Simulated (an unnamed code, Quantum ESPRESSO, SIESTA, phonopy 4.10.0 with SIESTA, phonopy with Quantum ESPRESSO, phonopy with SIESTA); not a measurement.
# AgI (Fm-3m): converging finite-displacement phonons, part 2 of 3

Wanted: convergence of finite-displacement phonons of AgI (Fm-3m).

Quantum ESPRESSO 7.5; DFT LDA, plane waves, GBRV ultrasoft pseudopotentials (first level; the others are named where they enter).

So far, highest optical zone-centre mode (no LO-TO term) (cm⁻¹): step 5 (force constants by phonopy, Quantum ESPRESSO LDA (own cell)) 75.5; step 7 (force constants by phonopy, basis TZP) 88.1.

### Step 9. Displaced cells, basis SZ

Strictly confined atomic orbitals (SZ) keep the basis small; forces then carry an error of the basis and a ripple from the real-space grid.

This step: DFT LDA, numerical atomic orbitals (SZ), PseudoDojo norm-conserving pseudopotentials converted to PSML (SIESTA 5.4.2).

File forces.py:

```python
import os
import numpy as np
from ase.io import read, write
from ase.units import Rydberg
from ase.calculators.siesta import Siesta
from ase.calculators.siesta.parameters import Species
from glob import glob

def calculator(label):
    return Siesta(label='siesta', directory=label, command='mpirun -n 2 siesta < PREFIX.fdf > PREFIX.out', xc='PW92', basis_set='SZ',
                  energy_shift=0.005 * Rydberg, mesh_cutoff=800 * Rydberg, spin='non-polarized', pseudo_path=os.path.abspath('pseudo'), symlink_pseudos=True,
                  species=[Species(symbol=e, basis_set='SZ', pseudopotential=e + '.psml') for e in ['Ag', 'I']],
                  fdf_arguments={'kgrid.MonkhorstPack': ['10 0 0 0.0', '0 10 0 0.0', '0 0 10 0.0'], 'SCF.DM.Tolerance': 1e-6, 'MaxSCFIterations': 200, 'SCF.MustConverge': True,
                                 'ElectronicTemperature': '0.01 eV', 'SCF.Mixer.Weight': 0.2, 'SCF.Mixer.History': 8, 'Diag.ParallelOverK': True,
                                 'Grid.CellSampling': ['0.5 0.5 0.0', '0.5 0.0 0.5', '0.0 0.5 0.5']})

forces = []
for name in sorted(glob('POSCAR-*')):
    atoms = read(name, format='vasp')
    atoms.calc = calculator(name.replace('POSCAR', 'disp'))
    forces.append(atoms.get_forces())
    print(name, 'energy', round(atoms.get_potential_energy(), 6), 'eV  largest force', round(float(abs(forces[-1]).max()), 5), 'eV/A', flush=True)
np.save('forces.npy', np.array(forces))
```

File POSCAR:

```
Ag I 
 1.0000000000000000
    -2.9487118999999993    0.0000000000000000    2.9487118999999993
     0.0000000000000000    2.9487118999999988    2.9487118999999993
    -2.9487118999999993    2.9487118999999993    0.0000000000000000
 Ag  I  
   1   1
Direct
 -0.0000000000000000  0.0000000000000000  0.0000000000000000
  0.4999999999999999  0.5000000000000001  0.5000000000000001
```

File displace.py:

```python
import phonopy
from phonopy.interface.calculator import read_crystal_structure, write_supercells_with_displacements

cell, info = read_crystal_structure('POSCAR', interface_mode='vasp')
ph = phonopy.Phonopy(cell, supercell_matrix=[1, 1, 1], primitive_matrix='P')
ph.generate_displacements(distance=0.02)
write_supercells_with_displacements('vasp', ph.supercell, ph.supercells_with_displacements)
ph.save('phonopy_disp.yaml')
print(len(ph.supercells_with_displacements), 'displaced supercells of', len(ph.supercell), 'atoms')
```

Launch:

```console
$ python displace.py
$ python forces.py
```

What it wrote:

```text
POSCAR-001 energy -4568.466875 eV  largest force 0.04826 eV/A
POSCAR-002 energy -4568.466872 eV  largest force 0.0482 eV/A
```

The largest force component is 0.048 eV/Å.

### Step 10. Force constants by phonopy, basis SZ

File phonons.py:

```python
import numpy as np
import phonopy

ph = phonopy.load('phonopy_disp.yaml', produce_fc=False, is_nac=False)
f = np.load('forces.npy')
ph.forces = f - f.mean(axis=1, keepdims=True)
ph.produce_force_constants()
ph.symmetrize_force_constants()
ph.run_qpoints([[0, 0, 0]])
print('THz', np.round(ph.qpoints.frequencies[0], 3))
ph.set_irreps([0, 0, 0], degeneracy_tolerance=0.05)
ph.show_irreps()
```

Launch:

```console
$ python phonons.py
```

What it wrote:

```text
THz [-0.    0.    0.    3.78  3.78  3.78]

-------------------------------
  Irreducible representations
-------------------------------
q-point: [0. 0. 0.]
Point group: m-3m
Point group at q-point: m-3m

Original rotation matrices:

     1         2         3         4         5         6
 --------  --------  --------  --------  --------  --------
  1  0  0  -1  0  0   1  1  1  -1 -1 -1   0  1  0   0 -1  0
  0  1  0   0 -1  0   0  0 -1   0  0  1   1  0  0  -1  0  0
  0  0  1   0  0 -1  -1  0  0   1  0  0  -1 -1 -1   1  1  1

     7         8         9        10        11        12
 --------  --------  --------  --------  --------  --------
[...]
13        14        15        16        17        18
 --------  --------  --------  --------  --------  --------
[...]
37        38        39        40        41        42
[...]
43        44        45        46        47        48
[...]
Transformation matrix:

-0.500  0.000 -0.500
 0.000  0.500  0.500
 0.500  0.500  0.000

Rotation matrices after transformation matrix:

[...]
C4        S4       C4^2       sgh       C2        sgd
[...]
C4^2       sgh       C2        sgd       C3        S6
[...]
C2        sgd       C3        S6        C4        S4
[...]
C3        S6        C2        sgd       C3        S6
[...]
C4        S4        C3        S6        C4        S4
[...]
C3        S6        C2        sgd       C3        S6
 --------  --------  --------  --------  --------  --------
[...]
C2        sgd       C3        S6        C4        S4
 --------  --------  --------  --------  --------  --------
[...]
0  0 -1   0  0  1   0  0 -1   0  0  1   0  0 -1   0  0  1
  0 -1  0   0  1  0  -1  0  0   1  0  0   0  1  0   0 -1  0

Character table:

  1 (  -0.000): T1u
    ( 3,   0.0) ( 3, 180.0) ( 1,   0.0) ( 1, 180.0) ( 1, 180.0) ( 1,   0.0)
    ( 1,   0.0) ( 1, 180.0) ( 1, 180.0) ( 1,   0.0) ( 1, 180.0) ( 1,   0.0)
    ( 1, 180.0) ( 1,   0.0) ( 1, 180.0) ( 1,   0.0) ( 0,   0.0) ( 0,   0.0)
[...]
4 (   3.780): T1u
[...]
( 0,   0.0) ( 0,   0.0) ( 1, 180.0) ( 1,   0.0) ( 0,   0.0) ( 0,   0.0)
    ( 1, 180.0) ( 1,   0.0) ( 0,   0.0) ( 0,   0.0) ( 1,   0.0) ( 1, 180.0)
```

The highest optical mode goes from 76 cm⁻¹ in the first run to 126 cm⁻¹ in the same cell.

### Step 11. The two compared: Quantum ESPRESSO LDA GBRV ultrasoft 40 (own cell) and SIESTA LDA SZ

Worked out from the results:

| Item | Value |
| --- | --- |
| root-mean-square difference | 50.57 cm⁻¹ |
| largest difference | 50.57 cm⁻¹ |

Optical modes, paired by symmetry label. Frequencies side by side, by row:

| q (reciprocal lattice) | mode | Quantum ESPRESSO LDA GBRV ultrasoft 40 (own cell) (cm⁻¹) | SIESTA LDA SZ (cm⁻¹) |
| --- | --- | --- | --- |
| 0 0 0 | 4 | 75.51 | 126.1 |
| 0 0 0 | 5 | 75.51 | 126.1 |
| 0 0 0 | 6 | 75.51 | 126.1 |

The largest difference on the solved modes is 50.6 cm⁻¹, 67 % of the first level's highest frequency, on a mode that goes from 76 to 126 cm⁻¹.

### Step 12. Forces on displaced atoms, basis SZP

Strictly confined atomic orbitals (SZP) keep the basis small; forces then carry an error of the basis and a ripple from the real-space grid.

This step: DFT LDA, numerical atomic orbitals (SZP), PseudoDojo norm-conserving pseudopotentials converted to PSML (SIESTA 5.4.2).

Changes to forces.py since step 9:

```diff
@@ -9,5 +9,5 @@
 def calculator(label):
-    return Siesta(label='siesta', directory=label, command='mpirun -n 2 siesta < PREFIX.fdf > PREFIX.out', xc='PW92', basis_set='SZ',
+    return Siesta(label='siesta', directory=label, command='mpirun -n 2 siesta < PREFIX.fdf > PREFIX.out', xc='PW92', basis_set='SZP',
                   energy_shift=0.005 * Rydberg, mesh_cutoff=800 * Rydberg, spin='non-polarized', pseudo_path=os.path.abspath('pseudo'), symlink_pseudos=True,
-                  species=[Species(symbol=e, basis_set='SZ', pseudopotential=e + '.psml') for e in ['Ag', 'I']],
+                  species=[Species(symbol=e, basis_set='SZP', pseudopotential=e + '.psml') for e in ['Ag', 'I']],
                   fdf_arguments={'kgrid.MonkhorstPack': ['10 0 0 0.0', '0 10 0 0.0', '0 0 10 0.0'], 'SCF.DM.Tolerance': 1e-6, 'MaxSCFIterations': 200, 'SCF.MustConverge': True,
```

POSCAR is that of step 9.

displace.py is that of step 9.

Launch:

```console
$ python displace.py
$ python forces.py
```

What it wrote:

```text
POSCAR-001 energy -4570.650059 eV  largest force 0.02505 eV/A
POSCAR-002 energy -4570.650051 eV  largest force 0.02502 eV/A
```

The largest force component is 0.025 eV/Å.

### Step 13. Force constants by phonopy, basis SZP

phonons.py is that of step 10.

Launch:

```console
$ python phonons.py
```

What it wrote:

```text
THz [-0.     0.     0.     2.721  2.721  2.721]

-------------------------------
  Irreducible representations
-------------------------------
q-point: [0. 0. 0.]
Point group: m-3m
Point group at q-point: m-3m

Original rotation matrices:

     1         2         3         4         5         6
 --------  --------  --------  --------  --------  --------
  1  0  0  -1  0  0   1  1  1  -1 -1 -1   0  1  0   0 -1  0
  0  1  0   0 -1  0   0  0 -1   0  0  1   1  0  0  -1  0  0
  0  0  1   0  0 -1  -1  0  0   1  0  0  -1 -1 -1   1  1  1

     7         8         9        10        11        12
 --------  --------  --------  --------  --------  --------
[...]
13        14        15        16        17        18
 --------  --------  --------  --------  --------  --------
[...]
37        38        39        40        41        42
[...]
43        44        45        46        47        48
[...]
Transformation matrix:

-0.500  0.000 -0.500
 0.000  0.500  0.500
 0.500  0.500  0.000

[...]
C4        S4       C4^2       sgh       C2        sgd
[...]
C4^2       sgh       C2        sgd       C3        S6
[...]
C2        sgd       C3        S6        C4        S4
[...]
C3        S6        C2        sgd       C3        S6
[...]
C4        S4        C3        S6        C4        S4
[...]
C3        S6        C2        sgd       C3        S6
 --------  --------  --------  --------  --------  --------
[...]
C2        sgd       C3        S6        C4        S4
 --------  --------  --------  --------  --------  --------
[...]
0  0 -1   0  0  1   0  0 -1   0  0  1   0  0 -1   0  0  1
  0 -1  0   0  1  0  -1  0  0   1  0  0   0  1  0   0 -1  0

Character table:

  1 (  -0.000): T1u
    ( 3,   0.0) ( 3, 180.0) ( 1,   0.0) ( 1, 180.0) ( 1, 180.0) ( 1,   0.0)
    ( 1,   0.0) ( 1, 180.0) ( 1, 180.0) ( 1,   0.0) ( 1, 180.0) ( 1,   0.0)
    ( 1, 180.0) ( 1,   0.0) ( 1, 180.0) ( 1,   0.0) ( 0,   0.0) ( 0,   0.0)
[...]
4 (   2.721): T1u
[...]
( 0,   0.0) ( 0,   0.0) ( 1, 180.0) ( 1,   0.0) ( 0,   0.0) ( 0,   0.0)
    ( 1, 180.0) ( 1,   0.0) ( 0,   0.0) ( 0,   0.0) ( 1,   0.0) ( 1, 180.0)
```

The highest optical mode goes from 76 cm⁻¹ in the first run to 91 cm⁻¹ in the same cell.

### Step 14. The two compared: Quantum ESPRESSO LDA GBRV ultrasoft 40 (own cell) and SIESTA LDA SZP

Worked out from the results:

- root-mean-square difference: 15.25 cm⁻¹
- largest difference: 15.25 cm⁻¹

Optical modes, paired by symmetry label. Frequencies side by side, by row:

```csv
q (reciprocal lattice),mode,Quantum ESPRESSO LDA GBRV ultrasoft 40 (own cell) (cm⁻¹),SIESTA LDA SZP (cm⁻¹)
0 0 0,4,75.51,90.76
0 0 0,5,75.51,90.76
0 0 0,6,75.51,90.76
```

The largest difference on the solved modes is 15.2 cm⁻¹, 20 % of the first level's highest frequency, on a mode that goes from 76 to 91 cm⁻¹.

### Step 15. Displaced cells, basis DZ

Strictly confined atomic orbitals (DZ) keep the basis small; forces then carry an error of the basis and a ripple from the real-space grid.

This step: DFT LDA, numerical atomic orbitals (DZ), PseudoDojo norm-conserving pseudopotentials converted to PSML (SIESTA 5.4.2).

Changes to forces.py since step 12:

```diff
@@ -9,5 +9,5 @@
 def calculator(label):
-    return Siesta(label='siesta', directory=label, command='mpirun -n 2 siesta < PREFIX.fdf > PREFIX.out', xc='PW92', basis_set='SZP',
+    return Siesta(label='siesta', directory=label, command='mpirun -n 2 siesta < PREFIX.fdf > PREFIX.out', xc='PW92', basis_set='DZ',
                   energy_shift=0.005 * Rydberg, mesh_cutoff=800 * Rydberg, spin='non-polarized', pseudo_path=os.path.abspath('pseudo'), symlink_pseudos=True,
-                  species=[Species(symbol=e, basis_set='SZP', pseudopotential=e + '.psml') for e in ['Ag', 'I']],
+                  species=[Species(symbol=e, basis_set='DZ', pseudopotential=e + '.psml') for e in ['Ag', 'I']],
                   fdf_arguments={'kgrid.MonkhorstPack': ['10 0 0 0.0', '0 10 0 0.0', '0 0 10 0.0'], 'SCF.DM.Tolerance': 1e-6, 'MaxSCFIterations': 200, 'SCF.MustConverge': True,
```

POSCAR is that of step 12.

displace.py is that of step 12.

Launch:

```console
$ python displace.py
$ python forces.py
```

What it wrote:

```text
POSCAR-001 energy -4569.525315 eV  largest force 0.04735 eV/A
POSCAR-002 energy -4569.525312 eV  largest force 0.04735 eV/A
```

The largest force component is 0.047 eV/Å.

### Step 16. From forces to phonons, basis DZ

phonons.py is that of step 13.

Launch:

```console
$ python phonons.py
```

What it wrote:

```text
THz [0.    0.    0.    3.746 3.746 3.746]

-------------------------------
  Irreducible representations
-------------------------------
q-point: [0. 0. 0.]
Point group: m-3m
Point group at q-point: m-3m

Original rotation matrices:

     1         2         3         4         5         6
 --------  --------  --------  --------  --------  --------
  1  0  0  -1  0  0   1  1  1  -1 -1 -1   0  1  0   0 -1  0
  0  1  0   0 -1  0   0  0 -1   0  0  1   1  0  0  -1  0  0
  0  0  1   0  0 -1  -1  0  0   1  0  0  -1 -1 -1   1  1  1

     7         8         9        10        11        12
 --------  --------  --------  --------  --------  --------
[...]
13        14        15        16        17        18
 --------  --------  --------  --------  --------  --------
[...]
37        38        39        40        41        42
[...]
43        44        45        46        47        48
[...]
Transformation matrix:

-0.500  0.000 -0.500
 0.000  0.500  0.500
 0.500  0.500  0.000

Rotation matrices after transformation matrix:

[...]
C4        S4       C4^2       sgh       C2        sgd
[...]
C4^2       sgh       C2        sgd       C3        S6
[...]
C2        sgd       C3        S6        C4        S4
[...]
C3        S6        C2        sgd       C3        S6
[...]
C4        S4        C3        S6        C4        S4
[...]
C3        S6        C2        sgd       C3        S6
 --------  --------  --------  --------  --------  --------
[...]
C2        sgd       C3        S6        C4        S4
 --------  --------  --------  --------  --------  --------
[...]
0  0 -1   0  0  1   0  0 -1   0  0  1   0  0 -1   0  0  1
  0 -1  0   0  1  0  -1  0  0   1  0  0   0  1  0   0 -1  0

Character table:

  1 (   0.000): T1u
    ( 3,   0.0) ( 3, 180.0) ( 1,   0.0) ( 1, 180.0) ( 1, 180.0) ( 1,   0.0)
    ( 1,   0.0) ( 1, 180.0) ( 1, 180.0) ( 1,   0.0) ( 1, 180.0) ( 1,   0.0)
    ( 1, 180.0) ( 1,   0.0) ( 1, 180.0) ( 1,   0.0) ( 0,   0.0) ( 0,   0.0)
[...]
4 (   3.746): T1u
[...]
( 0,   0.0) ( 0,   0.0) ( 1, 180.0) ( 1,   0.0) ( 0,   0.0) ( 0,   0.0)
    ( 1, 180.0) ( 1,   0.0) ( 0,   0.0) ( 0,   0.0) ( 1,   0.0) ( 1, 180.0)
```

The highest optical mode goes from 76 cm⁻¹ in the first run to 125 cm⁻¹ in the same cell.

### Step 17. Side by side: Quantum ESPRESSO LDA GBRV ultrasoft 40 (own cell) and SIESTA LDA DZ

Numbers from this step:

```
root-mean-square difference : 49.44 cm⁻¹
largest difference          : 49.44 cm⁻¹
```

Optical modes, paired by symmetry label. Frequencies side by side, by row:

| q (reciprocal lattice) | mode | Quantum ESPRESSO LDA GBRV ultrasoft 40 (own cell) (cm⁻¹) | SIESTA LDA DZ (cm⁻¹) |
| --- | --- | --- | --- |
| 0 0 0 | 4 | 75.51 | 125 |
| 0 0 0 | 5 | 75.51 | 125 |
| 0 0 0 | 6 | 75.51 | 125 |

The largest difference on the solved modes is 49.4 cm⁻¹, 65 % of the first level's highest frequency, on a mode that goes from 76 to 125 cm⁻¹.

[end of part 2 of 3]

[Host names and launcher messages were left out of these logs when they were recorded.]

[Logs are printed without paths, hosts, clocks, repeated set-up lines and the standing remarks that a program may print on its own settings, such as how far it seeks lower states.]

[Hosts, paths, dates, database ids (printed as entryN), source tags and the programs' standing remarks are cut or masked in the printed files.]
